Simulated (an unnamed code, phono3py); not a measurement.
# SnTe (Fm-3m): solver, mesh and scattering choices in phono3py, part 3 of 5

Aim: with force constants in hand, see how mesh, solver, isotopes and boundaries change the conductivity of SnTe.

The unnamed code and phono3py 4.10.0; DFT LDA, scalar-relativistic, plane waves, PAW; PAW set soft_1 (the session's first sound run).

So far, κ at 300 K (W/m/K): step 3 (relaxation-time solution) 5.39; step 9 (q-mesh of the transport sums 13×13×13) 5.36; step 10 (q-mesh of the transport sums 15×15×15) 5.38; step 11 (q-mesh of the transport sums 19×19×19) 5.40; step 12 (q-mesh of the transport sums 25×25×25) 5.45.

The database entry behind the starting cell differs from later determinations by our own check (about 0.3 % short), so it need not match the best structure at ambient conditions.

**14. Boundary scattering, third order supercell 3×3×3, supercell 6×6×6**

A boundary term v/L is added to each rate, a simple model of grains or a thin sample.

This step: DFT LDA, scalar-relativistic, plane waves, PAW; PAW set soft_1; phono3py on the unnamed code's force constants (phono3py 4.10.0).

Input file phono3py.yaml:

```yaml
phono3py:
  version: "4.10.0"
  frequency_unit_conversion_factor: 15.633302
  symmetry_tolerance: 1.00000e-05

physical_unit:
  atomic_mass: "AMU"
  length: "angstrom"

space_group:
  type: "Fm-3m"
  number: 225
  Hall_symbol: "-F 4 2 3"

primitive_matrix:
- [  1.000000000000000,  0.000000000000000,  0.000000000000000 ]
- [  0.000000000000000,  1.000000000000000,  0.000000000000000 ]
- [  0.000000000000000,  0.000000000000000,  1.000000000000000 ]

supercell_matrix:
- [   3,   0,   0 ]
- [   0,   3,   0 ]
- [   0,   0,   3 ]

# [primitive_cell block left out]
unit_cell:
  lattice:
  - [     0.000000000000000,     3.117845354600000,     3.117845354600000 ] # a
  - [     3.117845354600000,     0.000000000000000,     3.117845354600000 ] # b
  - [     3.117845354600000,     3.117845354600000,     0.000000000000000 ] # c
  points:
  - symbol: Sn # 1
    coordinates: [  0.000000000000000,  0.000000000000000,  0.000000000000000 ]
    mass: 118.710000
    reduced_to: 1
  - symbol: Te # 2
    coordinates: [  0.500000000000000,  0.500000000000000,  0.500000000000000 ]
    mass: 127.600000
    reduced_to: 2

# [supercell block left out]
phonon_supercell_matrix:
- [   6,   0,   0 ]
- [   0,   6,   0 ]
- [   0,   0,   6 ]

# [phonon_primitive_cell block left out]
# [phonon_supercell block left out]
```

On the command line:

```console
$ phono3py phono3py.yaml --mesh 17 17 17 --br --isotope --boundary-mfp 0.3 --ts 50 100 150 200 300 400 500 600 800
```

The log of the run:

```text
Rust backend (phonors) using rayon (8 threads).
Running in phono3py.load mode.
Spglib version 2.8.0
----------------------------- General settings -----------------------------
Run mode: conductivity-RTA
HDF5 data compression filter: gzip
Crystal structure was read from "phono3py.yaml".
Supercell (dim): [3 3 3]
Phonon supercell (dim-fc2): [6 6 6]
Primitive matrix:
  [1. 0. 0.]
  [0. 1. 0.]
  [0. 0. 1.]
Spacegroup: Fm-3m (225)
Use -v option to watch primitive cell, unit cell, and supercell structures.
fc3 was read from "fc3.hdf5".
fc2 was read from "fc2.hdf5".
----------------------------- Force constants ------------------------------
Max drift of fc3: 0.00000300 (zyy) 0.00000300 (zyy) 0.00000300 (zyy)
Max drift of fc2: -0.00001500 (xx) -0.00001500 (xx)
--------------------------- Calculation settings ---------------------------
Non-analytical term correction (NAC): True
BZ integration: Tetrahedron-method
Temperature:  50.0  100.0  150.0  200.0  300.0 ... 800.0
Cutoff frequency: 0.01
Mesh sampling: [ 17 17 17 ]
Generating grid system ... [ 17 17 17 ]
fc3-r2q-transformation over three atoms: True
--------------------------- Phonon calculations ----------------------------
Running harmonic phonon calculations...
-------------------- Lattice thermal conductivity (RTA) --------------------
Running heat capacity calculations...
Running velocity calculations...
Running isotope scattering calculations with tetrahedron method...
======================= Grid point 0 (1/165) =======================
q-point: ( 0.00  0.00  0.00)
Boundary mean free path (micrometer): 0.30000
Mass variance parameters: 3.34e-04 2.84e-04
Number of triplets: 165
Frequency     group velocity (x, y, z)     |gv|
  -0.002   (   0.000    0.000    0.000)    0.000
  -0.002   (   0.000    0.000    0.000)    0.000
  -0.002   (   0.000    0.000    0.000)    0.000
   0.860   (   0.000    0.000    0.000)    0.000
   0.860   (   0.000    0.000    0.000)    0.000
   0.860   (   0.000    0.000    0.000)    0.000
======================= Grid point 1 (2/165) =======================
q-point: ( 0.06  0.00  0.00)
Boundary mean free path (micrometer): 0.30000
Mass variance parameters: 3.34e-04 2.84e-04
Number of triplets: 489
Frequency     group velocity (x, y, z)     |gv|
   0.391   ( -12.885   12.885   12.885)   22.317
   0.391   ( -12.885   12.885   12.885)   22.317
   0.535   ( -18.431   18.431   18.431)   31.924
   1.392   ( -28.763   28.763   28.763)   49.820
   1.392   ( -28.763   28.763   28.763)   49.820
   1.949   ( -51.609   51.609   51.609)   89.389
[162 grid points left out]
======================= Grid point 1322 (165/165) =======================
q-point: ( 0.71  0.47  0.24)
Boundary mean free path (micrometer): 0.30000
Mass variance parameters: 3.34e-04 2.84e-04
Number of triplets: 1305
Frequency     group velocity (x, y, z)     |gv|
   1.358   (   0.000    6.052    0.304)    6.059
   1.454   (  -0.000   -4.542   -8.687)    9.803
   2.583   (  -0.000    1.609    1.999)    2.567
   2.599   (   0.000    1.796   -0.257)    1.814
   2.813   (   0.000   10.318   -9.254)   13.860
   3.103   (   0.000   -5.627    1.292)    5.773
=================== End of collection of collisions ===================
----------- Thermal conductivity (W/m-k) with tetrahedron method -----------
#  T(K)        xx         yy         zz         yz         xz         xy
   50.0      20.842     20.842     20.842      0.000     -0.000     -0.000
  100.0      13.346     13.346     13.346      0.000      0.000     -0.000
  150.0       9.604      9.604      9.604      0.000      0.000     -0.000
  200.0       7.477      7.477      7.477      0.000      0.000     -0.000
  300.0       5.173      5.173      5.173      0.000      0.000     -0.000
  400.0       3.952      3.952      3.952      0.000      0.000     -0.000
  500.0       3.197      3.197      3.197      0.000      0.000     -0.000
  600.0       2.684      2.684      2.684      0.000      0.000     -0.000
  800.0       2.031      2.031      2.031      0.000      0.000     -0.000

Thermal conductivity related properties were written into
"kappa-m171717.hdf5".
Summary of calculation was written in "phono3py.yaml".
```

It took 22 s on 8 threads of AMD EPYC 7R43, shared host; peak memory 0.13 GiB; 2.1 min of CPU time.

Numbers from this step:

```yaml
kappa_at_300_k: 5.173 W/m/K
kappa_xx_yy_zz_at_300_k: 5.173, 5.173, 5.173 W/m/K
```

W/m/K. Kappa, by row:

```
T (K)     xx     yy     zz  yz  xz  xy
   50  20.84  20.84  20.84   0   0   0
  100  13.35  13.35  13.35   0   0   0
  150  9.604  9.604  9.604   0   0   0
  200  7.477  7.477  7.477   0   0   0
  300  5.173  5.173  5.173   0   0   0
  400  3.952  3.952  3.952   0   0   0
  500  3.197  3.197  3.197   0   0   0
  600  2.684  2.684  2.684   0   0   0
  800  2.031  2.031  2.031   0   0   0
```

κ at 300 K goes from 5.39 in the base run to 5.17 W/(m K).

**15. Boundary scattering, third order supercell 3×3×3, supercell 6×6×6 (run 2)**

A boundary term v/L is added to each rate, a simple model of grains or a thin sample.

phono3py.yaml is that of step 14.

On the command line:

```console
$ phono3py phono3py.yaml --mesh 17 17 17 --br --isotope --boundary-mfp 100 --ts 50 100 150 200 300 400 500 600 800
```

The log of the run:

```text
Rust backend (phonors) using rayon (8 threads).
Running in phono3py.load mode.
Spglib version 2.8.0
----------------------------- General settings -----------------------------
Run mode: conductivity-RTA
HDF5 data compression filter: gzip
Crystal structure was read from "phono3py.yaml".
Supercell (dim): [3 3 3]
Phonon supercell (dim-fc2): [6 6 6]
Primitive matrix:
  [1. 0. 0.]
  [0. 1. 0.]
  [0. 0. 1.]
Spacegroup: Fm-3m (225)
Use -v option to watch primitive cell, unit cell, and supercell structures.
fc3 was read from "fc3.hdf5".
fc2 was read from "fc2.hdf5".
[...]
----------- Thermal conductivity (W/m-k) with tetrahedron method -----------
#  T(K)        xx         yy         zz         yz         xz         xy
   50.0      27.945     27.945     27.945      0.000      0.000     -0.000
  100.0      15.120     15.120     15.120      0.000      0.000     -0.000
  150.0      10.426     10.426     10.426      0.000      0.000     -0.000
[...]
600.0       2.741      2.741      2.741      0.000      0.000     -0.000
  800.0       2.064      2.064      2.064      0.000      0.000     -0.000

Thermal conductivity related properties were written into
"kappa-m171717.hdf5".
Summary of calculation was written in "phono3py.yaml".
```

Elapsed: 22 s, on 8 threads; peak memory 0.13 GiB; 2.1 min of CPU time.

Numbers from this step:

```
κ at 300 K            : 5.393 W/m/K
κ xx, yy, zz at 300 K : 5.393, 5.393, 5.393 W/m/K
```

W/m/K. Kappa, by row:

```
T (K)     xx     yy     zz  yz  xz  xy
   50  27.94  27.94  27.94   0   0   0
  100  15.12  15.12  15.12   0   0   0
  150  10.43  10.43  10.43   0   0   0
  200  7.954  7.954  7.954   0   0   0
  300  5.393  5.393  5.393   0   0   0
  400  4.078  4.078  4.078   0   0   0
  500  3.279  3.279  3.279   0   0   0
  600  2.741  2.741  2.741   0   0   0
  800  2.064  2.064  2.064   0   0   0
```

κ at 300 K goes from 5.39 in the base run to 5.39 W/(m K).

**16. Direct solution of the linearised equation, third order supercell 3×3×3, supercell 6×6×6**

Solving the linearised equation directly keeps the heat that normal processes pass on between modes; it is dearer, so the mesh may be smaller.

phono3py.yaml is that of step 15.

On the command line:

```console
$ phono3py phono3py.yaml --mesh 17 17 17 --lbte --isotope --ts 100 300 600
```

The log of the run:

```text
Rust backend (phonors) using rayon (8 threads).
Running in phono3py.load mode.
Spglib version 2.8.0
----------------------------- General settings -----------------------------
Run mode: conductivity-LBTE
HDF5 data compression filter: gzip
Crystal structure was read from "phono3py.yaml".
Supercell (dim): [3 3 3]
Phonon supercell (dim-fc2): [6 6 6]
Primitive matrix:
  [1. 0. 0.]
  [0. 1. 0.]
  [0. 0. 1.]
Spacegroup: Fm-3m (225)
Use -v option to watch primitive cell, unit cell, and supercell structures.
fc3 was read from "fc3.hdf5".
fc2 was read from "fc2.hdf5".
----------------------------- Force constants ------------------------------
Max drift of fc3: 0.00000300 (zyy) 0.00000300 (zyy) 0.00000300 (zyy)
Max drift of fc2: -0.00001500 (xx) -0.00001500 (xx)
--------------------------- Calculation settings ---------------------------
Non-analytical term correction (NAC): True
BZ integration: Tetrahedron-method
Temperatures: 100.0  300.0  600.0
Cutoff frequency: 0.01
Mesh sampling: [ 17 17 17 ]
Generating grid system ... [ 17 17 17 ]
fc3-r2q-transformation over three atoms: True
--------------------------- Phonon calculations ----------------------------
Running harmonic phonon calculations...
------------------- Lattice thermal conductivity (LBTE) -------------------
Running heat capacity calculations...
Running velocity calculations...
Running isotope scattering calculations with tetrahedron method...
======================= Grid point 0 (1/165) =======================
q-point: ( 0.00  0.00  0.00)
Boundary mean free path (millimeter): 1000.000
Mass variance parameters: 3.34e-04 2.84e-04
Number of triplets: 165
Frequency     group velocity (x, y, z)     |gv|
  -0.002   (   0.000    0.000    0.000)    0.000
  -0.002   (   0.000    0.000    0.000)    0.000
  -0.002   (   0.000    0.000    0.000)    0.000
   0.860   (   0.000    0.000    0.000)    0.000
   0.860   (   0.000    0.000    0.000)    0.000
   0.860   (   0.000    0.000    0.000)    0.000
======================= Grid point 1 (2/165) =======================
q-point: ( 0.06  0.00  0.00)
Boundary mean free path (millimeter): 1000.000
Mass variance parameters: 3.34e-04 2.84e-04
Number of triplets: 489
Frequency     group velocity (x, y, z)     |gv|
   0.391   ( -12.885   12.885   12.885)   22.317
   0.391   ( -12.885   12.885   12.885)   22.317
   0.535   ( -18.431   18.431   18.431)   31.924
   1.392   ( -28.763   28.763   28.763)   49.820
   1.392   ( -28.763   28.763   28.763)   49.820
   1.949   ( -51.609   51.609   51.609)   89.389
[162 grid points left out]
======================= Grid point 1322 (165/165) =======================
q-point: ( 0.71  0.47  0.24)
Boundary mean free path (millimeter): 1000.000
Mass variance parameters: 3.34e-04 2.84e-04
Number of triplets: 1305
Frequency     group velocity (x, y, z)     |gv|
   1.358   (   0.000    6.052    0.304)    6.059
   1.454   (  -0.000   -4.542   -8.687)    9.803
   2.583   (  -0.000    1.609    1.999)    2.567
   2.599   (   0.000    1.796   -0.257)    1.814
   2.813   (   0.000   10.318   -9.254)   13.860
   3.103   (   0.000   -5.627    1.292)    5.773
=================== End of collection of collisions ===================
- Collision matrix shape (1, 3, 165, 6, 3, 165, 6, 3)
- Averaging collision matrix elements by phonon degeneracy [0.065s]
- Making collision matrix symmetric (Rust) [0.012s]
Diagonalize by scipy.linalg.lapack.dsyev sum=1.7e+01 d=0.0e+00 [22.590s]
Pinv by ignoring 842/2970 dims under abs(eig)<1.0e-08 (np.dot) [0.006s]
----------- Thermal conductivity (W/m-k) with tetrahedron method -----------
#  T(K)        xx         yy         zz         yz         xz         xy
  100.0      18.752     18.752     18.752      0.000      0.000     -0.000
  (RTA)      15.127     15.127     15.127      0.000      0.000     -0.000
----------------------------------------------------------------------------
Diagonalize by scipy.linalg.lapack.dsyev sum=4.6e+01 d=0.0e+00 [22.158s]
Pinv by ignoring 842/2970 dims under abs(eig)<1.0e-08 (np.dot) [0.006s]
#  T(K)        xx         yy         zz         yz         xz         xy
  300.0       6.888      6.888      6.888      0.000      0.000     -0.000
  (RTA)       5.394      5.394      5.394      0.000      0.000     -0.000
----------------------------------------------------------------------------
Diagonalize by scipy.linalg.lapack.dsyev sum=9.1e+01 d=0.0e+00 [22.519s]
Pinv by ignoring 842/2970 dims under abs(eig)<1.0e-08 (np.dot) [0.006s]
#  T(K)        xx         yy         zz         yz         xz         xy
  600.0       3.532      3.532      3.532      0.000      0.000     -0.000
  (RTA)       2.741      2.741      2.741      0.000      0.000     -0.000
----------------------------------------------------------------------------
Thermal conductivity related properties were written into
"kappa-m171717.hdf5".
Eigenvalues of collision matrix were written into "coleigs-m171717.hdf5"
Summary of calculation was written in "phono3py.yaml".
```

Elapsed: 93 s, on 8 threads; peak memory 0.34 GiB; 3.3 min of CPU time.

Numbers from this step:

```yaml
kappa_at_300_k: 6.888 W/m/K
kappa_xx_yy_zz_at_300_k: 6.888, 6.888, 6.888 W/m/K
```

W/m/K. Kappa, by row:

```
T (K)     xx     yy     zz  yz  xz  xy  RTA mean
  100  18.75  18.75  18.75   0   0   0     15.13
  300  6.888  6.888  6.888   0   0   0     5.394
  600  3.532  3.532  3.532   0   0   0     2.741
```

κ at 300 K goes from 5.39 in the base run to 6.89 W/(m K).

**17. Adding coherences, third order supercell 3×3×3, supercell 6×6×6**

Close branches can carry heat by tunnelling between them, which the particle picture leaves out.

phono3py.yaml is that of step 16.

On the command line:

```console
$ phono3py phono3py.yaml --mesh 17 17 17 --br --isotope --tt smm19 --ts 50 100 150 200 300 400 500 600 800
```

The log of the run:

```text
Rust backend (phonors) using rayon (8 threads).
Running in phono3py.load mode.
Spglib version 2.8.0
----------------------------- General settings -----------------------------
Run mode: conductivity-RTA
HDF5 data compression filter: gzip
Crystal structure was read from "phono3py.yaml".
Supercell (dim): [3 3 3]
Phonon supercell (dim-fc2): [6 6 6]
Primitive matrix:
  [1. 0. 0.]
  [0. 1. 0.]
  [0. 0. 1.]
Spacegroup: Fm-3m (225)
Use -v option to watch primitive cell, unit cell, and supercell structures.
fc3 was read from "fc3.hdf5".
fc2 was read from "fc2.hdf5".
----------------------------- Force constants ------------------------------
Max drift of fc3: 0.00000300 (zyy) 0.00000300 (zyy) 0.00000300 (zyy)
Max drift of fc2: -0.00001500 (xx) -0.00001500 (xx)
--------------------------- Calculation settings ---------------------------
Non-analytical term correction (NAC): True
BZ integration: Tetrahedron-method
Temperature:  50.0  100.0  150.0  200.0  300.0 ... 800.0
Cutoff frequency: 0.01
Mesh sampling: [ 17 17 17 ]
Generating grid system ... [ 17 17 17 ]
fc3-r2q-transformation over three atoms: True
Optional transport type: SMM19
--------------------------- Phonon calculations ----------------------------
Running harmonic phonon calculations...
-------------------- Lattice thermal conductivity (RTA) --------------------
Running heat capacity calculations...
Running velocity calculations...
Running isotope scattering calculations with tetrahedron method...
======================= Grid point 0 (1/165) =======================
q-point: ( 0.00  0.00  0.00)
Boundary mean free path (millimeter): 1000.000
Mass variance parameters: 3.34e-04 2.84e-04
Number of triplets: 165
Frequency     group velocity (x, y, z)     |gv|
  -0.002   (   0.000    0.000    0.000)    0.000
  -0.002   (   0.000    0.000    0.000)    0.000
  -0.002   (   0.000    0.000    0.000)    0.000
   0.860   (   0.000    0.000    0.000)    0.000
   0.860   (   0.000    0.000    0.000)    0.000
   0.860   (   0.000    0.000    0.000)    0.000
======================= Grid point 1 (2/165) =======================
q-point: ( 0.06  0.00  0.00)
Boundary mean free path (millimeter): 1000.000
Mass variance parameters: 3.34e-04 2.84e-04
Number of triplets: 489
Frequency     group velocity (x, y, z)     |gv|
   0.391   ( -12.885   12.885   12.885)   22.317
   0.391   ( -12.885   12.885   12.885)   22.317
   0.535   ( -18.431   18.431   18.431)   31.924
   1.392   ( -28.763   28.763   28.763)   49.820
   1.392   ( -28.763   28.763   28.763)   49.820
   1.949   ( -51.609   51.609   51.609)   89.389
[162 grid points left out]
======================= Grid point 1322 (165/165) =======================
q-point: ( 0.71  0.47  0.24)
Boundary mean free path (millimeter): 1000.000
Mass variance parameters: 3.34e-04 2.84e-04
Number of triplets: 1305
Frequency     group velocity (x, y, z)     |gv|
   1.358   (   0.000    6.052    0.304)    6.059
   1.454   (  -0.000   -4.542   -8.687)    9.803
   2.583   (  -0.000    1.609    1.999)    2.567
   2.599   (   0.000    1.796   -0.257)    1.814
   2.813   (   0.000   10.318   -9.254)   13.860
   3.103   (   0.000   -5.627    1.292)    5.773
=================== End of collection of collisions ===================
----------- Thermal conductivity (W/m-k) with tetrahedron method -----------
#          T(K)        xx         yy         zz         yz         xz         xy
K_intra    50.0      27.979     27.979     27.979      0.000      0.000     -0.000
K_intra   100.0      15.127     15.127     15.127      0.000      0.000     -0.000
K_intra   150.0      10.429     10.429     10.429      0.000      0.000     -0.000
K_intra   200.0       7.956      7.956      7.956      0.000      0.000     -0.000
K_intra   300.0       5.394      5.394      5.394      0.000      0.000     -0.000
K_intra   400.0       4.079      4.079      4.079      0.000      0.000     -0.000
K_intra   500.0       3.279      3.279      3.279      0.000      0.000     -0.000
K_intra   600.0       2.741      2.741      2.741      0.000      0.000     -0.000
K_intra   800.0       2.064      2.064      2.064      0.000      0.000     -0.000

K_inter    50.0       0.113      0.113      0.113     -0.000      0.000     -0.000
K_inter   100.0       0.081      0.081      0.081      0.000      0.000     -0.000
K_inter   150.0       0.079      0.079      0.079      0.000     -0.000     -0.000
K_inter   200.0       0.081      0.081      0.081      0.000     -0.000     -0.000
K_inter   300.0       0.090      0.090      0.090      0.000     -0.000     -0.000
K_inter   400.0       0.100      0.100      0.100      0.000     -0.000     -0.000
K_inter   500.0       0.110      0.110      0.110      0.000     -0.000     -0.000
K_inter   600.0       0.119      0.119      0.119      0.000     -0.000     -0.000
K_inter   800.0       0.136      0.136      0.136      0.000      0.000     -0.000

K_TOT      50.0      28.093     28.093     28.093      0.000      0.000     -0.000
K_TOT     100.0      15.208     15.208     15.208      0.000      0.000     -0.000
K_TOT     150.0      10.508     10.508     10.508      0.000      0.000     -0.000
K_TOT     200.0       8.037      8.037      8.037      0.000      0.000     -0.000
K_TOT     300.0       5.484      5.484      5.484      0.000      0.000     -0.000
K_TOT     400.0       4.179      4.179      4.179      0.000      0.000     -0.000
K_TOT     500.0       3.389      3.389      3.389      0.000      0.000     -0.000
K_TOT     600.0       2.861      2.861      2.861      0.000      0.000     -0.000
K_TOT     800.0       2.200      2.200      2.200      0.000      0.000     -0.000

Thermal conductivity related properties were written into
"kappa-m171717.hdf5".
Summary of calculation was written in "phono3py.yaml".
```

It took 21 s on 8 threads; peak memory 0.13 GiB; 2 min of CPU time.

This step gave:

```yaml
kappa_at_300_k: 5.484 W/m/K
kappa_xx_yy_zz_at_300_k: 5.484, 5.484, 5.484 W/m/K
```

W/m/K. Kappa, by row:

```
T (K)     xx     yy     zz  yz  xz  xy  intra mean  inter mean
   50  28.09  28.09  28.09   0   0   0       27.98      0.1132
  100  15.21  15.21  15.21   0   0   0       15.13     0.08104
  150  10.51  10.51  10.51   0   0   0       10.43     0.07883
  200  8.037  8.037  8.037   0   0   0       7.956     0.08141
  300  5.484  5.484  5.484   0   0   0       5.394     0.09027
  400  4.179  4.179  4.179   0   0   0       4.079      0.1003
  500  3.389  3.389  3.389   0   0   0       3.279      0.1101
  600  2.861  2.861  2.861   0   0   0       2.741      0.1194
  800    2.2    2.2    2.2   0   0   0       2.064      0.1356
```

κ at 300 K goes from 5.39 in the base run to 5.48 W/(m K).

(Continued in part 4 of 5.)

[Logs are printed without paths, hosts, clocks, repeated set-up lines and the standing remarks that a program may print on its own settings, such as how far it seeks lower states.]

[Hosts, paths, dates, database ids (printed as entryN), source tags and the programs' standing remarks are cut or masked in the printed files.]

[A step with changed settings may run another functional than the one named; its input shows which.]

[Pressures of single members of a volume series are the stress at the run's cutoff; with an incomplete basis they can lie off −dE/dV of the same runs, and they are not shown converged.]
